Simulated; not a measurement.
# HfO2 (Fm-3m): free strain along [-110] against strain, fitted and tested on a withheld row

System: HfO2 (Fm-3m), 2 O and 1 Hf in the cell. From the study “HfO2 (Fm-3m) under uniaxial strain along [110]”.

Method: DFT PBEsol, scalar-relativistic, plane waves, PAW; PAW set soft_1. Settings shared by all rows: cutoff 420 eV. Spin-orbit coupling is left out, which can matter for the heavy elements here. The PAW files were made for PBE; the program adapts parts of them to the functional of the run, but their partial waves stay those of PBE, an approximation that was not tested in this session. Only the zone centre was solved, so an instability at another wavevector cannot show here.

Stress is positive in compression; energies are extrapolated to zero smearing, and E0 is that at rest; the edges not held and the atoms are relaxed in each cell.

Computed values, one withheld:

```csv
strain (%),free strain along [-110] (%)
-4,2.646
-3,1.976
-2,1.310
-1,0.649
0,0.000
1,-0.635
2,-1.251
3,-1.849
4,?
```

Q: Choose a law, fit it, and give the withheld free strain along [-110] (strain = 4 %).

**Law.** A free edge answers a strain in proportion at first, so a cubic holds the ratio and its change. In symbols, y = c0 + c1 x + c2 x² + c3 x³, both in %, with free strain along [-110] in %.

**Fit.** Least squares on 8 rows gives c0 = 4.1126e-4, c1 = -0.64268, c2 = 0.0070335 and c3 = 5.8586e-4.

| strain (%) | computed | fit | computed − fit |
| --- | --- | --- | --- |
| -4 | 2.646 | 2.6462 | -0.0002 |
| -3 | 1.976 | 1.9759 | 0.0001 |
| -2 | 1.310 | 1.3092 | 0.0008 |
| -1 | 0.649 | 0.6495 | -0.0005 |
| 0 | 0.000 | 0.0004 | -0.0004 |
| 1 | -0.635 | -0.6346 | -0.0004 |
| 2 | -1.251 | -1.2521 | 0.0011 |
| 3 | -1.849 | -1.8485 | -0.0005 |

At zero strain the ratio is −c1 = 0.643, the Poisson ratio for this pair of directions.

**Prediction.** At strain = 4 % the law predicts -2.4203 %. The computed value is -2.420 %, within one unit of its last digit of the prediction. The row lies beyond the fitted rows, so this is an extrapolation. The miss is of the size of the rounding of the printed values.

Measured cost of this study's runs, whether or not they are used above (PBEsol, HfO2, 3 atoms, cutoff 420 eV), all on 4 threads of Arm Neoverse V2, shared host:

| run | k-mesh | runs | wall time |
| --- | --- | --- | --- |
| cell relaxation | 6×6×6 | 1 | 1.3 s |
| cell relaxation | 8×8×8 | 10 | 1.2 to 6.6 s each |
| DFPT phonons | 8×8×8 | 9 | 8.8 to 12 s each |

[Logs are printed without paths, hosts, clocks, repeated set-up lines and the standing remarks that a program may print on its own settings, such as how far it seeks lower states.]

[Hosts, paths, dates, database ids (printed as entryN), source tags and the programs' standing remarks are cut or masked in the printed files.]
